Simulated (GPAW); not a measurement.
# How little is enough? Convergence of the optics of GaN

Which mesh, basis and number of bands does the spectrum of GaN need?

Program: GPAW 26.7.0. Level of theory: DFT, PBE, plane-wave PAW (GPAW data sets), scalar-relativistic, RPA, optical limit. Results are calculated unless marked as measured.

Report form: the programs' logs are mostly left out.

## Step 1: The structure

The structure is cubic, space group F-43m (No. 216). Conventional cell: a = 4.507 Å, b = 4.507 Å, c = 4.507 Å, α = 90.00°, β = 90.00°, γ = 90.00°. Ga has 4 N at 1.95 Å nearest. Nearest to N lie 4 Ga at 1.95 Å. Farther neighbours and most contacts between anions are not listed.

## Step 2: Ground state

First the ground state: is it a metal or has it a gap?

Input file gs.py:

```python
from ase import Atoms
from ase.dft.bandgap import bandgap
from gpaw import GPAW, PW, FermiDirac

atoms = Atoms(['Ga', 'N'],
              cell=[[0.000000000000, 2.253500607500, 2.253500607500],
                    [2.253500607500, 0.000000000000, 2.253500607500],
                    [2.253500607500, 2.253500607500, 0.000000000000]],
              scaled_positions=[[0.000000000000, 0.000000000000, 0.000000000000],
                                [0.250000000000, 0.250000000000, 0.250000000000]],
              pbc=[True, True, True])
atoms.calc = GPAW(mode=PW(500), xc='PBE', kpts={'size': (9, 9, 9), 'gamma': True},
                  occupations=FermiDirac(0.05), maxiter=150, txt='gs.txt')
print('energy (eV)', atoms.get_potential_energy())
print('Fermi level (eV)', atoms.calc.get_fermi_level())
print('valence electrons', atoms.calc.get_number_of_electrons())
print('gap (eV)', bandgap(atoms.calc, output=None)[0])
print('direct gap (eV)', bandgap(atoms.calc, direct=True, output=None)[0])
atoms.calc.write('gs.gpw')
```

Started as:

```bash
> OMP_NUM_THREADS=1 python gs.py
```

Elapsed: 5.3 s, on 1 thread of Arm Neoverse V1, shared host; peak memory 0.12 GiB.

There is a gap, 1.71 eV on this mesh (points off the mesh can give less), so no carriers' term is needed.

## Step 3: Bands for the response

At the fixed density, many empty bands are solved on the mesh of the response, since the spectrum sums over them.

Input file nscf.py:

```python
from ase.dft.bandgap import bandgap
from gpaw import GPAW, FermiDirac

calc = GPAW('gs.gpw').fixed_density(kpts={'size': (13, 13, 13), 'gamma': True}, nbands=31, convergence={'bands': 25},
                                    occupations=FermiDirac(0.001), txt='nscf.txt')
print('gap (eV)', bandgap(calc, output=None)[0])
print('direct gap (eV)', bandgap(calc, direct=True, output=None)[0])
print('top band over the Fermi level (eV)', min(calc.get_eigenvalues(kpt=k)[24] for k in range(len(calc.get_ibz_k_points()))) - calc.get_fermi_level())
calc.write('full.gpw', mode='all')
```

Started as:

```bash
> OMP_NUM_THREADS=1 python nscf.py
```

Run time: 31 s. Hardware: 1 thread; peak memory 0.16 GiB.

## Step 4: Dielectric function, RPA

Local fields let the induced charge screen the field inside the cell, which as a rule lowers ε, most along directions where the density is uneven.

Input file df.py:

```python
from gpaw.response.df import DielectricFunction

df = DielectricFunction('full.gpw', frequencies={'type': 'nonlinear', 'domega0': 0.03, 'omega2': 8},
                        ecut=60,
                        eta=0.15,
                        nbands=25,
                        txt='df.txt')
for direction in ['x']:
    df.get_dielectric_function(xc='RPA', direction=direction, filename=f'df_{direction}.csv')
```

Started as:

```bash
> OMP_NUM_THREADS=1 python df.py
```

The job ended after 4.8 s (1 thread; peak memory 0.21 GiB).

Values under the direct gap are tails of Lorentzian lines. Im ε, E ∥ x against photon energy; read off at these points:

photon energy (eV), Im ε, E ∥ x and a bar:
```
     0.00       0.00 
     0.50       0.03 
     1.00       0.08 
     1.50       0.36 #
     2.00       0.49 ##
     2.50       1.63 ######
     3.00       1.46 #####
     3.50       2.39 #########
     4.00       1.82 #######
     4.50       2.82 ###########
     5.00       2.60 ##########
     5.50       4.30 ################
     6.00       6.30 ########################
     6.12       6.93 ##########################
     6.50       6.38 ########################
     7.00       7.54 ############################
     7.21       8.01 ##############################
     7.50       6.35 ########################
     7.79       7.00 ##########################
     8.00       6.28 ########################
     8.50       2.93 ###########
     9.00       4.91 ##################
     9.50       5.57 #####################
     9.62       5.72 #####################
    10.00       5.18 ###################
    10.50       3.98 ###############
    11.00       4.22 ################
    11.50       5.01 ###################
    11.87       5.21 ###################
    12.00       5.16 ###################
    12.50       3.85 ##############
    13.00       3.24 ############
    13.50       2.47 #########
    14.00       1.84 #######
    14.50       1.64 ######
```

The most distinct maxima of the Im ε, E ∥ x lie at 3.59, 7.21, 9.62 and 11.87 eV, the highest at 7.21 eV. 

## Step 5: K-mesh of the sum at mesh points

A plain sum over mesh points converges slowly, because sharp features of the joint density of states are sampled at few places.

df.py: that of step 4 with these lines changed.

```diff
@@ -5,3 +5,3 @@
                         eta=0.15,
-                        nbands=25,
+                        nbands=18,
                         txt='df.txt')
```

Each run of this series follows a band step on its own mesh, and only the first axis is run.

```
k-mesh of the sum at mesh points  electronic dielectric constant ε∞, mean over x, y and z (by symmetry where fewer were run)  against the last (%)  curve against the last (%)   time  memory (GiB)
                           5×5×5                                                                                        7.88                +37.29                        43.7  5.4 s           0.2
                           7×7×7                                                                                       6.307                 +9.88                        22.9  7.8 s           0.2
                           9×9×9                                                                                        5.91                 +2.96                        13.8   12 s           0.2
                        13×13×13                                                                                        5.74                 +0.00                         0.0   36 s          0.21
```

The curve's departure is the area between Im ε of a run and of the last, over the area under the last, as far as both reach. Times are for 1 thread of Arm Neoverse V1, shared host, the bands' step included.

The Im ε has structure finer than the step of the table below, so its rows give means over 0.5 eV, whole bins alone (the curve runs from 0 to 15.0 eV). Peaks (eV: height): 5×5×5 1.73: 12.4, 4.11: 11.0, 5.51: 11.8, 6.18: 8.85, 6.99: 15.3, 7.67: 12.9, 11.87: 6.41; 9×9×9 5.22: 4.30, 6.55: 8.92, 7.10: 9.12, 7.85: 7.18, 9.09: 6.73, 10.24: 5.46, 11.56: 5.41; 13×13×13 3.59: 2.55, 7.21: 8.01, 9.62: 5.72, 11.87: 5.21.

The runs together. Im ε against photon energy; means over each step:

```
photon energy (eV)  5×5×5   9×9×9  13×13×13
               0.5  0.158  0.0452    0.0322
               1.0  0.602   0.145    0.0887
               1.5   5.64    1.06     0.442
               2.0   4.20   0.860     0.639
               2.5  0.645   0.853      1.55
               3.0  0.475    2.26      1.37
               3.5   1.01    1.59      2.15
               4.0   6.75    1.78      1.73
               4.5   2.35    2.61      2.55
               5.0   1.99    3.49      2.82
               5.5   8.27    3.50      3.92
               6.0   5.82    5.42      5.82
               6.5   4.49    7.37      6.63
               7.0   10.6    7.53      7.66
               7.5   8.54    6.24      6.77
               8.0   4.46    5.89      5.91
               8.5   1.91    3.47      3.38
               9.0   4.33    5.41      4.87
               9.5   5.00    5.22      5.58
              10.0   4.61    4.77      5.11
              10.5   4.41    4.46      3.95
              11.0   3.70    3.74      4.14
              11.5   5.07    5.03      4.90
              12.0   5.58    4.74      5.11
              12.5   3.49    4.54      3.93
              13.0   3.06    3.15      3.13
              13.5   3.18    2.23      2.45
              14.0   2.57    2.01      1.85
              14.5   1.66    1.66      1.60
```

The last two runs still differ by 3.0 %, so the k-mesh of the sum at mesh points isn't converged to 1 % within this series. The curve still moves by 14 % between the last two runs.

## Step 6: Number of bands

Each empty band adds transitions at higher energy and a little to the static response.

df.py: that of step 5 with these lines changed.

```diff
@@ -5,3 +5,3 @@
                         eta=0.15,
-                        nbands=18,
+                        nbands=6,
                         txt='df.txt')
```

The other runs of the series differ from it in this setting alone.

```
number of bands  electronic dielectric constant ε∞, mean over x, y and z (by symmetry where fewer were run)  against the last (%)  time  memory (GiB)
        6 bands                                                                                        5.08                -11.50  34 s           0.2
        7 bands                                                                                       5.409                 -5.78  34 s           0.2
       10 bands                                                                                       5.709                 -0.54  34 s           0.2
       17 bands                                                                                       5.735                 -0.10  35 s          0.21
       25 bands                                                                                        5.74                 +0.00  36 s          0.21
```

Times are for 1 thread of Arm Neoverse V1, shared host, the bands' step included.

The runs together. Im ε against photon energy; read off at these points:

```
photon energy (eV)  6 bands  10 bands  25 bands
              0.00        0         0         0
              0.20   0.0115    0.0118    0.0119
              0.40   0.0237    0.0245    0.0245
              0.60   0.0379    0.0390    0.0392
              0.80   0.0557    0.0574    0.0576
              1.00   0.0812    0.0835    0.0838
              1.20    0.125     0.128     0.129
              1.40    0.228     0.234     0.234
              1.60    0.591     0.603     0.606
              1.80    0.705     0.720     0.722
              2.00    0.474     0.485     0.488
              2.20    0.815     0.836     0.840
              2.40     1.88      1.93      1.94
              2.60     1.33      1.37      1.37
              2.80     1.26      1.29      1.30
              3.00     1.41      1.45      1.46
              3.20     1.30      1.34      1.35
              3.40     1.93      1.99      2.00
              3.60     2.46      2.53      2.54
              3.80     1.79      1.84      1.85
              4.00     1.77      1.81      1.82
              4.20     1.50      1.54      1.55
              4.40     2.53      2.60      2.61
              4.60     2.63      2.70      2.71
              4.80     2.62      2.69      2.70
              5.00     2.53      2.59      2.60
              5.20     3.16      3.23      3.25
              5.40     3.95      4.02      4.03
              5.52     4.23      4.29      4.30
              5.60     3.90      3.95      3.96
              5.80     4.02      4.08      4.09
              6.00     6.22      6.29      6.30
              6.12     6.87      6.92      6.93
              6.20     6.56      6.60      6.61
```

From 10 bands on, the result stays within 1 % of the last run, at 95 % of its time.

## Step 7: Local-field cutoff

This series holds local fields. The dielectric matrix grows with this cutoff, and its cost grows faster.

Input file df.py:

```python
from gpaw.response.df import DielectricFunction

df = DielectricFunction('full.gpw', frequencies={'type': 'nonlinear', 'domega0': 0.03, 'omega2': 8},
                        ecut=10,
                        eta=0.15,
                        nbands=25,
                        txt='df.txt')
for direction in ['x']:
    df.get_dielectric_function(xc='RPA', direction=direction, filename=f'df_{direction}.csv')
```

The other runs of the series differ from it in this setting alone.

```
local-field cutoff  electronic dielectric constant ε∞, mean over x, y and z (by symmetry where fewer were run)  against the last (%)  main peak (eV)  curve against the last (%)  time  memory (GiB)
             10 eV                                                                                        6.03                 +8.13            7.17                        14.9  36 s           0.2
             20 eV                                                                                        6.03                 +8.13            7.17                        14.9  36 s           0.2
             40 eV                                                                                       5.824                 +4.44            7.17                         7.1  36 s           0.2
             60 eV                                                                                        5.74                 +2.93            7.19                         4.4  36 s          0.21
            100 eV                                                                                       5.617                 +0.73            7.20                         1.1  37 s          0.27
            150 eV                                                                                       5.577                 +0.00            7.20                         0.0  39 s          0.48
```

Times are for 1 thread of Arm Neoverse V1, shared host, the bands' step included.

The runs together. Im ε against photon energy; read off at these points:

```
photon energy (eV)   10 eV   60 eV  150 eV
             0.000       0       0       0
             0.250  0.0153  0.0149  0.0140
             0.500  0.0324  0.0315  0.0295
             0.750  0.0538  0.0524  0.0491
             1.000  0.0856  0.0838  0.0785
             1.250   0.149   0.146   0.137
             1.500   0.364   0.361   0.341
             1.750   0.834   0.831   0.789
             2.000   0.494   0.488   0.456
             2.250    1.10    1.08    1.00
             2.500    1.64    1.63    1.52
             2.750    1.41    1.40    1.29
             3.000    1.48    1.46    1.33
             3.250    1.44    1.41    1.26
             3.500    2.43    2.39    2.15
             3.750    2.05    2.05    1.88
             4.000    1.84    1.82    1.65
             4.250    1.81    1.73    1.53
             4.500    2.90    2.82    2.49
             4.750    2.70    2.63    2.34
             5.000    2.69    2.60    2.30
             5.250    3.69    3.51    3.04
             5.500    4.45    4.30    3.84
             5.750    3.95    3.71    3.25
             6.000    6.76    6.30    5.51
             6.125    7.27    6.94    6.30
             6.250    6.65    6.33    5.91
             6.500    6.90    6.38    5.94
             6.750    8.05    7.48    7.16
             7.000    7.94    7.54    7.34
             7.153    8.46    7.99    7.89
             7.210    8.42    8.01    7.99
             7.250    8.13    7.81    7.84
             7.500    6.59    6.35    6.46
             7.750    7.30    6.97    7.13
             7.788    7.31    7.00    7.19
             8.000    6.42    6.28    6.65
             8.250    4.27    4.11    4.40
             8.500    3.35    2.93    3.07
             8.750    4.88    3.88    3.89
             9.000    6.47    4.91    4.84
             9.218    7.21    5.49    5.41
             9.250    7.19    5.50    5.43
             9.500    7.11    5.57    5.58
             9.617    7.19    5.72    5.77
             9.750    7.01    5.64    5.73
            10.000    6.07    5.18    5.29
            10.250    5.28    4.40    4.53
            10.500    4.77    3.98    4.08
            10.750    4.59    3.65    3.70
            11.000    5.33    4.22    4.29
            11.250    5.73    4.43    4.49
            11.403    6.21    4.92    4.99
            11.500    6.04    5.01    5.08
            11.750    5.69    5.11    5.17
            12.000    5.11    5.16    5.26
            12.250    4.34    4.88    5.01
            12.500    3.22    3.85    3.94
            12.750    2.83    3.17    3.22
            13.000    2.80    3.24    3.29
            13.250    2.50    2.91    2.96
            13.500    2.03    2.47    2.51
            13.750    1.67    1.96    1.99
            14.000    1.59    1.84    1.86
            14.250    1.52    1.75    1.77
            14.500    1.41    1.64    1.66
            14.750    1.17    1.36    1.37
```

From 100 eV on, the result stays within 1 % of the last run, at 94 % of its time. The whole curve is within 5 % from 60 eV on. The first 2 runs hold no local fields at all, since the cutoff lies under the shortest reciprocal vector.

## Step 8: Results

| Quantity | Value |
| --- | --- |
| k-mesh of the sum at mesh points | not converged (5.740, 36 s) |
| number of bands | 10 bands (5.709, 34 s) |
| local-field cutoff | 100 eV (5.617, 37 s) |

What this shows: Settings that hold the static response within 1 %: number of bands: 10 bands; local-field cutoff: 100 eV. Not converged here: k-mesh of the sum at mesh points. The static response is most sensitive to the k-mesh of the sum at mesh points, where the cheapest run is off by 37.3 %. For the whole curve within 5 %: local-field cutoff: 60 eV. Converging each setting alone doesn't prove that they hold together. Convergence concerns the numerics only. Excitons and phonon-assisted transitions are missing; PBE gaps are as a rule too small, which pulls the onset down and ε∞ up. The sum runs over mesh points, so small or evenly spaced maxima can still be ripples of the mesh.

[Machine, clock and banner lines and Python warnings are left out of the logs.]

[Logs are printed without paths, hosts, clocks, repeated set-up lines and the standing remarks that a program may print on its own settings, such as how far it seeks lower states.]

[Hosts, paths, dates, database ids (printed as entryN), source tags and the programs' standing remarks are cut or masked in the printed files.]
